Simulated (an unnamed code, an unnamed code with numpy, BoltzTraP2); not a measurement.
# Band extrema and thermoelectric coefficients of RbBr, part 3 of 3

Aim: where do the bands of RbBr have their extrema, how heavy are electrons and holes, and what Seebeck coefficient follows?

unnamed code; DFT LDA, scalar-relativistic, plane waves, PAW.

So far, gap on the ground-state mesh (eV): step 2 (a first look on a coarse mesh) 3.67; step 3 (relaxing cell and atoms, k-mesh 6×6×6, smearing width 0.02 eV) 4.11; step 7 (k-mesh 6×6×6, smearing width 0.01 eV, other band count) 4.11.

## (9) BoltzTraP2

BoltzTraP2 reads the same dense bands, as an independent check.

This step: DFT LDA, scalar-relativistic, plane waves, PAW; rigid bands, constant relaxation time (BoltzTraP2 26.3.1).

Launch:

```
> btp2 -vv -n 2 interpolate -m 5 -e -0.15 -E 0.15 boltztrap.boltztrap
> btp2 -vv -n 2 integrate interpolation.bt2 200:900:200
```

Numbers of over 12 decimals in the logs are rounded to 6 here.

The program printed:

```text
[... loader messages cut ...]
INFO    │ successfully loaded a VASP calculation
INFO    │ Fermi energy: 0.203576
INFO    │ Number of independent second-order linear response tensors: 1
INFO    │ Nvalence (before BANDANA) = 16.0
INFO    │ BANDANA output
INFO    │ 5 0.049743 0.122346 True
INFO    │ 6 0.065468 0.122346 True
INFO    │ 7 0.065468 0.128025 True
INFO    │ 8 0.279126 0.436372 True
INFO    │ 9 0.317266 0.436372 True
INFO    │ 10 0.317266 0.441494 True
INFO    │ Nvalence (after BANDANA chops off low and high lying bands) = 6.0
INFO    │ there are 165 irreducible k points in the input
INFO    │ 825 irreducible k points have been requested
INFO    │ 48 unique rotations
INFO    │ 39600 total k points in the sphere
INFO    │ 1052 irreducible k points have been generated
INFO    │ the interpolation took 0.214 s
INFO    │ about to save the results to <dir>
INFO    │ saving the results took 0.0513 s
INFO    │ successfully loaded a BT2 calculation
INFO    │ Fermi energy: 0.203576
INFO    │ sucessfully loaded interpolation.bt2
INFO    │ rebuilding the bands took 0.32 s
INFO    │ computing the DOS took 0.194 s
INFO    │ smoothing the DOS took 0.000801 s
INFO    │ Temperatures: [200. 400. 600. 800.]
INFO    │ Fermi level from DFT: 0.203576
INFO    │ Refined Fermi level: 0.203617
INFO    │ Intrinsic chemical potential for each T: [0.20361731 0.20361731 0.20361731 0.20361731]
INFO    │ Chemical potentials: [0.07307424 0.0733907  0.07370717 ... 0.41802442 0.41834089 0.41865736]
INFO    │ computing the FD moments took 0.475 s
INFO    │ trace output file: interpolation.trace
INFO    │ conductivity/seebeck output file: interpolation.condtens
INFO    │ Hall coefficient output file: interpolation.halltens
INFO    │ JSON output file: interpolation.btj
```

Elapsed: 4.5 s, on 2 threads of Arm Neoverse V2, shared host; peak memory 0.34 GiB.

Resolved: 1.6 or more steps of the interpolation mesh to the thermal or Fermi wavevector, and some 400 points in the thermal shell; interpolated between the rows of .condtens and .halltens to the stated doping; x, y and z agree. Transport, by row, the first 40 of 48 rows:

| T (K) | doping (cm^-3, + holes) | mu - E_VBM (eV) | S x (uV/K) | sigma/tau x (1/(Ω m s)) | kappa_e/tau x (W/(m K s)) | R_H xyz, B along z (cm³/C) | resolved by the mesh |
| --- | --- | --- | --- | --- | --- | --- | --- |
| 200 | -1.00e21 | 5.069 | -12 | 6.54e19 | 3.07e14 | -0.00577 | no |
| 200 | -3.00e20 | 4.615 | -16.4 | 2.05e19 | 1.24e14 | -0.023 | no |
| 200 | -1.00e20 | 4.37 | -31.2 | 8.05e18 | 4.59e13 | -0.0674 | no |
| 200 | -3.00e19 | 4.226 | -52.8 | 2.51e18 | 1.44e13 | -0.232 | no |
| 200 | -1.00e19 | 4.162 | -121.2 | 9.50e17 | 3.94e12 | -0.624 | no |
| 200 | -1.00e18 | 4.1 | -283 | 9.96e16 | 3.63e11 | -6.03 | no |
| 200 | 1.00e18 | 0.0768 | 592.8 | 2.72e16 | 1.05e11 | 3.25 | yes |
| 200 | 1.00e19 | 0.0365 | 395.2 | 2.71e17 | 1.06e12 | 0.325 | yes |
| 200 | 3.00e19 | 0.0161 | 302.9 | 8.08e17 | 3.23e12 | 0.109 | yes |
| 200 | 1.00e20 | -0.0095 | 209 | 2.62e18 | 1.09e13 | 0.0329 | yes |
| 200 | 3.00e20 | -0.0409 | 135.3 | 7.70e18 | 3.24e13 | 0.0105 | no |
| 200 | 1.00e21 | -0.0953 | 82.7 | 2.34e19 | 1.12e14 | 0.00294 | yes |
| 400 | -1.00e21 | 5.06 | -25.8 | 6.30e19 | 6.19e14 | -0.00605 | yes |
| 400 | -3.00e20 | 4.612 | -28.3 | 2.26e19 | 2.24e14 | -0.0209 | no |
| 400 | -1.00e20 | 4.365 | -56.2 | 8.52e18 | 7.90e13 | -0.0633 | no |
| 400 | -3.00e19 | 4.218 | -108.4 | 2.70e18 | 2.32e13 | -0.212 | no |
| 400 | -1.00e19 | 4.145 | -182.3 | 9.37e17 | 7.16e12 | -0.624 | no |
| 400 | -1.00e18 | 4.049 | -370.4 | 9.52e16 | 6.87e11 | -6.2 | no |
| 400 | 1.00e18 | 0.1938 | 709.4 | 2.41e16 | 2.12e11 | 3.09 | yes |
| 400 | 1.00e19 | 0.114 | 511.6 | 2.41e17 | 2.13e12 | 0.309 | yes |
| 400 | 3.00e19 | 0.0754 | 418.1 | 7.20e17 | 6.39e12 | 0.103 | yes |
| 400 | 1.00e20 | 0.0312 | 318.2 | 2.38e18 | 2.13e13 | 0.0306 | yes |
| 400 | 3.00e20 | -0.0136 | 233.6 | 6.95e18 | 6.37e13 | 0.01 | yes |
| 400 | 1.00e21 | -0.0748 | 158.6 | 2.16e19 | 2.04e14 | 0.00279 | yes |
| 600 | -1.00e21 | 5.046 | -39.5 | 6.17e19 | 9.78e14 | -0.00618 | yes |
| 600 | -3.00e20 | 4.608 | -42 | 2.26e19 | 3.22e14 | -0.0208 | yes |
| 600 | -1.00e20 | 4.358 | -80.1 | 8.45e18 | 1.12e14 | -0.0632 | no |
| 600 | -3.00e19 | 4.204 | -148.1 | 2.67e18 | 3.24e13 | -0.211 | no |
| 600 | -1.00e19 | 4.118 | -229.9 | 9.13e17 | 1.04e13 | -0.63 | yes |
| 600 | -1.00e18 | 3.985 | -422.2 | 9.25e16 | 1.01e12 | -6.27 | yes |
| 600 | 1.00e18 | 0.3333 | 789.9 | 2.08e16 | 2.59e11 | 2.86 | yes |
| 600 | 1.00e19 | 0.214 | 591.9 | 2.08e17 | 2.60e12 | 0.286 | yes |
| 600 | 3.00e19 | 0.1568 | 497.8 | 6.24e17 | 7.79e12 | 0.095 | yes |
| 600 | 1.00e20 | 0.0931 | 396 | 2.06e18 | 2.58e13 | 0.0283 | yes |
| 600 | 3.00e20 | 0.0323 | 306.6 | 6.08e18 | 7.58e13 | 0.00925 | yes |
| 600 | 1.00e21 | -0.0419 | 218.2 | 1.92e19 | 2.35e14 | 0.0026 | yes |
| 800 | -1.00e21 | 5.029 | -52.8 | 6.10e19 | 1.36e15 | -0.00623 | yes |
| 800 | -3.00e20 | 4.602 | -56.3 | 2.25e19 | 4.20e14 | -0.0208 | yes |
| 800 | -1.00e20 | 4.348 | -103.1 | 8.34e18 | 1.43e14 | -0.0632 | no |
| 800 | -3.00e19 | 4.184 | -180.3 | 2.63e18 | 4.14e13 | -0.211 | no |

Where its mesh resolves the carriers it lies within 2 µV/K of the own sums, in the mean over directions.

## (10) Transport again, with the gap or the interpolation changed

Another number of star functions tests whether the interpolation has settled.

This step: DFT LDA, scalar-relativistic, plane waves, PAW (unnamed code with numpy post-processing).

This step gave:

```
hole density-of-states mass at 300 K : 3.48 m_e, all valleys
```

Mean of the diagonal. Table of Seebeck coefficient by n-type doping:

| n-type doping (cm^-3) | 300 K (μV/K) | 600 K (μV/K) | 900 K (μV/K) |
| --- | --- | --- | --- |
| 1.0e17 | -531 | -622 | -676 |
| 1.0e18 | -334 | -424 | -477 |
| 3.0e18 | -244 | -331 | -384 |
| 1.0e19 | -152 | -232 | -282 |
| 3.0e19 | -86.1 | -150 | -195 |
| 1.0e20 | -40.8 | -79.6 | -114 |
| 3.0e20 | -20.7 | -41.8 | -63.5 |
| 1.0e21 | -19.5 | -38.9 | - |

Mean of the diagonal. Seebeck coefficient against p-type doping:

| p-type doping (cm^-3) | 300 K (μV/K) | 600 K (μV/K) | 900 K (μV/K) |
| --- | --- | --- | --- |
| 1.0e17 | 857 | 988 | 1057 |
| 1.0e18 | 659 | 790 | 859 |
| 3.0e18 | 564 | 696 | 764 |
| 1.0e19 | 461 | 592 | 660 |
| 3.0e19 | 368 | 498 | 566 |
| 1.0e20 | 269 | 396 | 463 |
| 3.0e20 | 187 | 306 | 370 |
| 1.0e21 | 119 | 218 | 272 |

Settings: bands on 16×16×16 points, 2515 star functions (12 a point), sums on 120×120×120; no shift of the gap.

For p-type 1e18 cm⁻³ at 900 K the Seebeck coefficient goes from 859 to 859 µV/K.

## (11) Results

```
gap                                                      : 4.112 eV, indirect
valence-band maximum                                     : M
conduction-band minimum                                  : Γ
electron masses (mₑ)                                     : 0.285, 0.285, 0.285
hole masses (mₑ)                                         : 0.405, 2.91, 2.91
hole valleys                                             : 3
Seebeck coefficient at 300 K, n-type 1e19 cm⁻³ (x, y, z) : -152, -152, -152 µV/K
Seebeck coefficient at 300 K, p-type 1e19 cm⁻³ (x, y, z) : 461, 461, 461 µV/K
```

RbBr has an indirect gap of 4.11 eV at this level, from M to Γ, with conductivity masses of 0.28 mₑ (from the curvature) for electrons and 0.95 mₑ for holes. The conduction valley is nearly isotropic. At 1e20 cm⁻³ and 300 K the power factor over τ is larger for holes, by a factor of 12; equal relaxation times are assumed, which favours heavy bands. BoltzTraP2 and the finer own interpolation differ by 0 µV/K in the median over 10 shared points, 2 at most. Between 1e17 and 1e18 cm⁻³ the Seebeck coefficient of holes falls by 198 µV/K, the (k/e) ln 10 = 198 µV/K a decade of a non-degenerate gas. Holes in wide-gap halides tend to trap themselves and hop, and such crystals are hard to dope, so the p-type rows are formal. Semilocal functionals usually give gaps that are too small, and light masses that are too light along with them. Spin–orbit coupling is left out, which can shift and split bands of the heavier elements.

[Launcher and loader lines and one remark on files are left out of these logs.]

[Logs are printed without paths, hosts, clocks, repeated set-up lines and the standing remarks that a program may print on its own settings, such as how far it seeks lower states.]

[Hosts, paths, dates, database ids (printed as entryN), source tags and the programs' standing remarks are cut or masked in the printed files.]
